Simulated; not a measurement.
# Screening in KNbO3 (P4mm)

Wanted: ε∞ of KNbO3 (P4mm) from perturbation theory, a sum over states and the RPA step of G0W0, with cost.

Program: an electronic-structure code. Level of theory: linear response on LDA, plane waves, PAW. Results are calculated unless marked as measured.

## (1) The structure

The structure is tetragonal, space group P4mm (No. 99). Conventional cell: a = 3.996 Å, b = 3.996 Å, c = 4.063 Å, α = 90.00°, β = 90.00°, γ = 90.00°. Nearest to K lie 12 O at 2.79 to 2.91 Å. Nearest to Nb lie 6 O at 1.85 to 2.21 Å. O has 2 Nb at 1.85 to 2.21 Å and 4 K at 2.83 Å nearest. O has 2 Nb at 2.00 Å and 4 K at 2.79 to 2.91 Å nearest. Farther neighbours and most contacts between anions are not listed.

Coordinates:

```cif
data_structure
_symmetry_space_group_name_H-M 'P 1'
_symmetry_Int_Tables_number 1
_cell_length_a 3.9960
_cell_length_b 3.9960
_cell_length_c 4.0630
_cell_angle_alpha 90.000
_cell_angle_beta 90.000
_cell_angle_gamma 90.000
_cell_volume 64.88
loop_
_atom_site_label
_atom_site_type_symbol
_atom_site_fract_x
_atom_site_fract_y
_atom_site_fract_z
_atom_site_occupancy
K1 K 0.00000 0.00000 0.01800 1
Nb2 Nb 0.50000 0.50000 0.50000 1
O3 O 0.50000 0.50000 0.04400 1
O4 O 0.50000 0.00000 0.54000 1
O5 O 0.00000 0.50000 0.54000 1
```

The cell and positions come from the Crystallography Open Database and are kept as given unless a step says otherwise. The default PAW set here is soft_2. Its files were made with PBE.

## (2) Response to a homogeneous field

ε∞ sets how strongly the crystal screens. Perturbation theory gives it with local fields and without a sum over empty bands.

This step: dielectric response by perturbation theory, LDA, plane waves, PAW.

input.yaml reads:

```yaml
crystal:
  lattice:
    - [3.996, 0.0, 0.0]
    - [0.0, 3.996, 0.0]
    - [0.0, 0.0, 4.063]
  atoms:
    - { symbol: K, position: [0.0, 0.0, 0.018] }
    - { symbol: Nb, position: [0.5, 0.5, 0.5] }
    - { symbol: O, position: [0.5, 0.5, 0.044] }
    - { symbol: O, position: [0.5, 0.0, 0.54] }
    - { symbol: O, position: [0.0, 0.5, 0.54] }
kpoints:
  mp_grid: { grid: [6, 6, 6] }
hamiltonian:
  xc: lda
scf:
  occupations: { method: fixed }
dielectric: {}
```

Launch:

```bash
dft run input.yaml --threads 2 --pin off --max-ram 92160MiB --backend cuda --events-out ev --progress --plain --runs-dir out --devices 1 --max-vram 13GiB  # rebuilt from the run's record
```

Numbers of over 12 decimals in the logs are rounded to 6 here.

The program printed:

```text
GPUs: using 1 of 1 available (devices: 1).
Engine: dft, x86_64-unknown-linux-gnu
Pseudopotentials: kind: paw
Pseudopotential: K, paw, valence charge 9, recommended cutoff 420 eV (normal), K.paw
Pseudopotential: Nb, paw, valence charge 13, recommended cutoff 420 eV (normal), Nb.paw
Pseudopotential: O, paw, valence charge 6, recommended cutoff 420 eV (normal), O.paw
Functional definition: SPW92
  exchange = slater_x
  correlation = pw_c
device memory: the entry about to start is reckoned to put 1.5 GiB on a device that reports 64.2 GiB free (of which the cap on the GPU budget leaves the run 13.0 GiB)
GPU FFT provider: cuFFT
GPU libraries: cuBLAS 13.8.2, cuFFT 12.4.0, cuSOLVER 12.3.4
Crystal: 5 atoms, lattice volume = 64.878 Å³
Basis set: ecut = 420 eV, 1277 PW (Γ), exchange–correlation on 54×54×60 points (8 copies of the dense FFT grid, shifted against one another)
Bands: 25, of which v1, the nominal top of the filled ones, is band 20 counted from 1 (19 counted from 0)
Symmetry: 8 space group operations
k-points: 80 of 216 (irreducible under 2 space group operations, time reversal used)
Non-local potential: K, projectors of the file, l = 0: 3, l = 1: 2, l = 2: 2
Non-local potential: Nb, projectors of the file, l = 0: 3, l = 1: 2, l = 2: 2, l = 3: 1
Non-local potential: O, projectors of the file, l = 0: 2, l = 1: 2, l = 2: 1
PAW form: soft (Blöchl's): semilocal exchange-correlation on the pseudo side does not see the compensation charge
PAW frozen core: K, regenerated for the run's functional, and the local potential with it (the file was generated under x = pbe(κ = 0.804, μ = 0.219515), c = pbe(β = 0.066725))
PAW frozen core: Nb, regenerated for the run's functional, and the local potential with it (the file was generated under x = pbe(κ = 0.804, μ = 0.219515), c = pbe(β = 0.066725))
PAW frozen core: O, regenerated for the run's functional, and the local potential with it (the file was generated under x = pbe(κ = 0.804, μ = 0.219515), c = pbe(β = 0.066725))
PAW one-centre angular grid: K, 110 points (default); XC on 64 Gauss nodes
PAW one-centre angular grid: Nb, 590 points (default); XC on 64 Gauss nodes
PAW one-centre angular grid: O, 110 points (default); XC on 64 Gauss nodes
Initial density: superposition of atomic densities (neutral atoms: chi_scale 0, normalization atom), corrected by the library's trained network
Initial wavefunctions: pseudopotential atomic-orbital guess
GPU buffer pool allocated for 21870 grid points (all kernels)
GPU transforms: local potential and band sums: pruned to the plane-wave sphere, on 27×27×27
Functional: x = slater, c = lda
SCF iter   1: F=—  HF=-7610.282764 eV  |F-HF|=—  |Δ(HF+E_count)|=         —  Δρ=1.87e-2  dr2=2.08e-1  ethr=1.77e-3  ⟨swp⟩=4.8  Hψ=8547  notcnv=0  defer=204
preconditioner: auto → Resta (q_TF=auto, 2.517 Å⁻¹)  ε∞=5.3  [insulator: Δε(μ)=1.238 eV  Ē_g=12.173 eV  n_scr=18 (ndim 8)  ℏωp=25.3 eV  f_vac=0.016  ε∞_Penn≈5.3]
SCF iter   2: F=—  HF=-7610.243832 eV  |F-HF|=—  |Δ(HF+E_count)|=   3.89e-2  Δρ=7.76e-3  dr2=3.02e-2  ethr=5.20e-4  ⟨swp⟩=2.1  Hψ=3607  notcnv=0  defer=206
SCF iter   3: F=—  HF=-7610.237737 eV  |F-HF|=—  |Δ(HF+E_count)|=   6.10e-3  Δρ=2.93e-3  dr2=3.88e-3  ethr=7.56e-5  ⟨swp⟩=2.0  Hψ=2920  notcnv=0  defer=231
SCF iter   4: F=—  HF=-7610.236588 eV  |F-HF|=—  |Δ(HF+E_count)|=   1.15e-3  Δρ=5.10e-4  dr2=1.49e-4  ethr=9.70e-6  ⟨swp⟩=2.5  Hψ=3324  notcnv=0  defer=236
SCF iter   5: F=—  HF=-7610.236522 eV  |F-HF|=—  |Δ(HF+E_count)|=   6.57e-5  Δρ=3.90e-4  dr2=8.23e-5  ethr=3.72e-7  ⟨swp⟩=2.0  Hψ=3120  notcnv=0  defer=110
SCF iter   6: F=—  HF=-7610.236529 eV  |F-HF|=—  |Δ(HF+E_count)|=   6.58e-6  Δρ=5.99e-5  dr2=2.50e-6  ethr=2.06e-7  ⟨swp⟩=2.0  Hψ=2967  notcnv=0  defer=80
SCF iter   7: F=—  HF=-7610.236662 eV  |F-HF|=—  |Δ(HF+E_count)|=   1.33e-4  Δρ=1.93e-5  dr2=2.69e-7  ethr=6.25e-9  ⟨swp⟩=2.4  Hψ=3033  notcnv=0  defer=80
SCF iter   8: F=—  HF=-7610.236662 eV  |F-HF|=—  |Δ(HF+E_count)|=   4.77e-9  Δρ=3.67e-6  dr2=7.79e-9  ethr=6.72e-10  ⟨swp⟩=2.8  Hψ=2905  notcnv=0  defer=80
SCF iter   9: F=-7610.236662 eV  HF=-7610.236662 eV  |F-HF|=2.64e-11  |Δ(HF+E_count)|=  4.37e-11  Δρ=3.93e-7  dr2=7.71e-11  ethr=1.00e-12  ⟨swp⟩=7.2  Hψ=9138  notcnv=0
SCF 1 converged in 9 iterations: F = -7610.236662 eV  dr2 = 7.71e-11
  greatest PAW one-centre occupation: 0.998 electrons in one spin orbital (limit 2), on the Nb atom at site 1 (counted from 0), in its partial waves of l = 0
the response reads at least the filled bands of the reference SCF and the lowest empty band at each k-point, and that SCF's band table does not vouch for those bands. The notice of the band table in this run's record says why
device memory: the entry about to start is reckoned to put 0.1 GiB on a device that reports 65.0 GiB free (of which the cap on the GPU budget leaves the run 13.0 GiB)
device memory: the entry about to start is reckoned to put 0.8 GiB on a device that reports 65.0 GiB free (of which the cap on the GPU budget leaves the run 13.0 GiB)
DFPT response loops at Γ: preconditioner auto → Resta (q_TF=auto, 2.517 Å⁻¹)  ε∞=6.3 (no band partly filled); β = 1.00, the filter's whole step (`scf.mixing.beta` (0.50) is not read by the response loops at its default; to damp them type it under 1.00, their step now; it binds the ground state too); Broyden in place of MSR1
── the response to a field inside a basis, on 8×8×8 k-points: an SCF that follows is theirs, and a resumed run solves both again ──
device memory: the entry about to start is reckoned to put 0.2 GiB on a device that reports 64.5 GiB free (of which the cap on the GPU budget leaves the run 12.9 GiB)
GPU FFT provider: cuFFT
GPU libraries: cuBLAS 13.8.2, cuFFT 12.4.0, cuSOLVER 12.3.4
Bands: 21, of which v1, the nominal top of the filled ones, is band 20 counted from 1 (19 counted from 0)
k-points: 40 of 512 (time reversal used)
Initial density: handed on by an earlier stage of this run
Initial wavefunctions: pseudopotential atomic-orbital guess (no wavefunctions were taken with the density)
GPU buffer pool allocated for 21870 grid points (all kernels)
GPU transforms: band sums: pruned to the plane-wave sphere, on 27×27×27
Eigensolver: Dense (40 Hₖ)
SCF iter   1: F=—  HF=-7610.242037 eV  |F-HF|=—  |Δ(HF+E_count)|=         —  Δρ=7.21e-4  dr2=5.63e-5  ethr=1.00e-1
preconditioner: auto → Resta (q_TF=auto, 2.517 Å⁻¹)  ε∞=7.1  [insulator: Δε(μ)=1.826 eV  Ē_g=10.198 eV  n_scr=18 (ndim 8)  ℏωp=25.3 eV  f_vac=0.012  ε∞_Penn≈7.1]
SCF iter   2: F=—  HF=-7610.242021 eV  |F-HF|=—  |Δ(HF+E_count)|=   1.65e-5  Δρ=3.36e-4  dr2=2.17e-5  ethr=1.41e-7
SCF iter   3: F=—  HF=-7610.242017 eV  |F-HF|=—  |Δ(HF+E_count)|=   3.48e-6  Δρ=1.54e-4  dr2=2.55e-6  ethr=5.42e-8
SCF iter   4: F=-7610.242017 eV  HF=-7610.242017 eV  |F-HF|=4.61e-8  |Δ(HF+E_count)|=   5.45e-7  Δρ=1.17e-5  dr2=7.13e-8  ethr=6.37e-9
SCF 1 converged in 4 iterations: F = -7610.242017 eV  dr2 = 7.13e-8
device memory: the entry about to start is reckoned to put 0.1 GiB on a device that reports 64.3 GiB free (of which the cap on the GPU budget leaves the run 12.9 GiB)
device memory: the entry about to start is reckoned to put 1.0 GiB on a device that reports 64.3 GiB free (of which the cap on the GPU budget leaves the run 12.9 GiB)
DFPT response loops at Γ: preconditioner auto → none (the input reference at scf.mixing.eps_inf says where Resta's filter doesn't serve); β = 0.50; Broyden in place of MSR1
SCF converged after 9 iterations
Free energy (F): -7610.236662 eV
Harris-Foulkes:  -7610.236662 eV  (|F-HF|=2.64e-11)
Internal energy: -7610.236662 eV  (E = F + TS)
E sigma→0 (E₀):  -7610.236662 eV
Fermi energy:    7.944804 eV
--- Per-component energies (eV) ---
  E_band       = -238.331646
  E_kinetic    = 1169.775618
  E_local      = -2407.873408  (includes V_loc(G=0)·N_el)
  E_nonlocal   = 283.505744
  E_hartree    = 810.931463
  E_xc         = -525.410772
  E_vxc        = -656.459340  (∫ρ·V_xc dr)
  E_paw        = -4147.008064  (= ΣΔE_a)
  E_vpaw       = -249.150553  (= ΣTr[D̂ρ^β])
  E_aug_tail   = 0.007421  (compensation charges beyond the density's cutoff)
  E_ewald      = -2795.138623
  E_core_change = 0.973959  (= ΣΔE_core)
  E_smearing   = -0.000000  (= −TS)
  E_closure    = 0.000000  (closes the sum)
  Σ components = -7610.236662   (vs F -7610.236662, Δ=0.00e0)
--- Band table (eV; the first three rows and the last of 80) ---
  k-point 0: bands = [... 16 lower, 6.7528, 6.8824, 7.0820, 7.0820, 9.4513, 10.1149, 10.1149, 13.4759, ... 1 higher]
  k-point 1: bands = [... 16 lower, 6.4744, 6.6377, 7.1020, 7.1020, 9.4786, 10.6431, 10.6431, 13.4831, ... 1 higher]
  k-point 2: bands = [... 16 lower, 6.0175, 6.4202, 7.1009, 7.1009, 9.5346, 11.6530, 11.6530, 13.4946, ... 1 higher]
  k-point 79: bands = [... 16 lower, 4.0003, 7.7347, 7.7347, 7.9448, 13.1721, 13.1721, 13.1841, 16.3183, ... 1 higher]
--- Dielectric response (ions clamped): 3 representative field directions + reference, inside a basis on a mesh of 512 k-points (Σ response iterations 21) ---
  ε∞ (high-frequency dielectric tensor):
        6.137148     0.000000    -0.000000
        0.000000     6.137148     0.000000
       -0.000000     0.000000     4.997887
  Born effective charges Z* (e; rows j = field, columns β = displacement):
    site 0:
         1.13842    0.00000   -0.00000
         0.00000    1.13842    0.00000
        -0.00000    0.00000    1.18800
    site 1:
         9.07214    0.00000   -0.00000
         0.00000    9.07214    0.00000
        -0.00000    0.00000    6.98728
    site 2:
        -1.53903    0.00000    0.00000
         0.00000   -1.53903    0.00000
         0.00000    0.00000   -5.35092
    site 3:
        -1.74823    0.00000    0.00000
         0.00000   -6.92330    0.00000
         0.00000    0.00000   -1.41218
    site 4:
        -6.92330    0.00000    0.00000
         0.00000   -1.74823    0.00000
         0.00000    0.00000   -1.41218
  Z* charge neutrality: 2.380e-3 e pre-enforcement
  solved inside a basis spanned on kpoints, on 8×8×8 k-points, its susceptibility summed on 10×10×10: ε∞ is read to err by 1.9e-2, Z* by 3.8e-2 e (field_mesh: kpoints solves on kpoints); Z* is corrected for what the basis lacks
```

Run time: 19 s. Hardware: 1 × NVIDIA H100 80GB HBM3 (shared by 6 runs) with 2 threads of AMD EPYC 7R13 (Zen 3), shared host; peak memory 1.4 GiB.

Reading the cycles: dr2 is the Hartree energy of the density residual (eV), the measure of convergence; HF is the Harris–Foulkes estimate of the energy, which meets the free energy F at convergence.

Numbers from this step:

| Quantity | Value |
| --- | --- |
| stated error of ε∞ | 0.019 |

One over ε∞ averages 0.18, somewhat under the quarter of exact exchange in PBE0.

High-frequency dielectric tensor:

```
6.14 0.00 0.00
0.00 6.14 0.00
0.00 0.00 5.00
```

Born effective charge (e), principal values of the symmetric part by kind of site:

```csv
atom,atoms with these values,low,middle,high,mean
K1,1,1.14,1.14,1.19,1.15
Nb2,1,6.99,9.07,9.07,8.38
O3,1,-5.35,-1.54,-1.54,-2.81
O4,2,-6.92,-1.75,-1.41,-3.36
```

In full for K1:

```
1.14 0.00 0.00
0.00 1.14 0.00
0.00 0.00 1.19
```

## (3) Independent-particle spectrum

The independent-particle spectrum shows where the oscillator strength lies, before excitons and local fields.

This step: independent-particle optics on LDA, plane waves, PAW.

Edit input.yaml of step 2 so:

```diff
@@ -17,2 +17,4 @@
   occupations: { method: fixed }
-dielectric: {}
+  n_extra_bands: 44
+output:
+  optics: { e_range: [0, 25], de: 0.1, sigma: 0.2 }
```

The program printed:

```text
[...]
GPUs: using 1 of 1 available (devices: 1).
[...]
GPU FFT provider: cuFFT
GPU libraries: cuBLAS 13.8.2, cuFFT 12.4.0, cuSOLVER 12.3.4
Crystal: 5 atoms, lattice volume = 64.878 Å³
Basis set: ecut = 420 eV, 1277 PW (Γ)
Bands: 64, of which v1, the nominal top of the filled ones, is band 20 counted from 1 (19 counted from 0)
Symmetry: 8 space group operations
[...]
k-points: 40 of 216 (time reversal used)
[...]
GPU buffer pool allocated for 21870 grid points (all kernels)
[...]
SCF iter   1: F=—  HF=-7610.282677 eV  |F-HF|=—  |Δ(HF+E_count)|=         —  Δρ=1.87e-2  dr2=2.06e-1  ethr=1.77e-3  ⟨swp⟩=4.0  Hψ=9306  notcnv=0  defer=1632
[...]
SCF iter  10: F=-7610.236664 eV  HF=-7610.236664 eV  |F-HF|=0.00e0  |Δ(HF+E_count)|=  6.37e-11  Δρ=4.17e-8  dr2=8.56e-13  ethr=1.00e-12  ⟨swp⟩=12.0  Hψ=18550  notcnv=0
SCF 1 converged in 10 iterations: F = -7610.236664 eV  dr2 = 8.56e-13
[...]
Optics k sum: 0 of 40 k-points
Optics k sum: 2 of 40 k-points
[...]
Optics k sum: 40 of 40 k-points
[...]
SCF converged after 10 iterations
Free energy (F): -7610.236664 eV
[...]
Internal energy: -7610.236664 eV  (E = F + TS)
E sigma→0 (E₀):  -7610.236664 eV
Fermi energy:    7.944803 eV
[...]
--- Band table (eV; the first three rows and the last of 40) ---
  k-point 0: bands = [... 16 lower, 6.7528, 6.8824, 7.0820, 7.0820, 9.4513, 10.1149, 10.1149, 13.4759, ... 40 higher]
  k-point 1: bands = [... 16 lower, 6.4744, 6.6377, 7.1020, 7.1020, 9.4786, 10.6431, 10.6431, 13.4831, ... 40 higher]
  k-point 2: bands = [... 16 lower, 6.0175, 6.4202, 7.1009, 7.1009, 9.5346, 11.6530, 11.6530, 13.4946, ... 40 higher]
  k-point 39: bands = [... 16 lower, 4.0003, 7.7347, 7.7347, 7.9448, 13.1721, 13.1721, 13.1841, 16.3183, ... 40 higher]
```

The job ended after 33 s (1 × NVIDIA H100 80GB HBM3 (shared by 6 runs) with 2 threads; peak memory 1.4 GiB).

This step gave:

| Quantity | Value |
| --- | --- |
| ε∞ without local fields (xx, yy, zz) | 6.349, 6.349, 5.612 |
| electrons in the f-sum (xx, yy, zz) | 28.49, 28.49, 28.47 |
| bands in the explicit sum (the static value is completed to all bands) | 64 |

The sum gives ε∞ = 6.35 and 5.61 without local fields.

[end of part 1 of 2]

[Paths, hosts, dates, memory and timing lines, banners, echoed tables and standing remarks are left out of the program output.]

[Logs are printed without paths, hosts, clocks, repeated set-up lines and the standing remarks that a program may print on its own settings, such as how far it seeks lower states.]

[Runs of the session that timed out or met a known fault of the program may be left out.]

[Cells called generated may have been cut or substituted from an entry of the Crystallography Open Database or the Materials Project.]

[Hosts, paths, dates, database ids (printed as entryN), source tags and the programs' standing remarks are cut or masked in the printed files.]
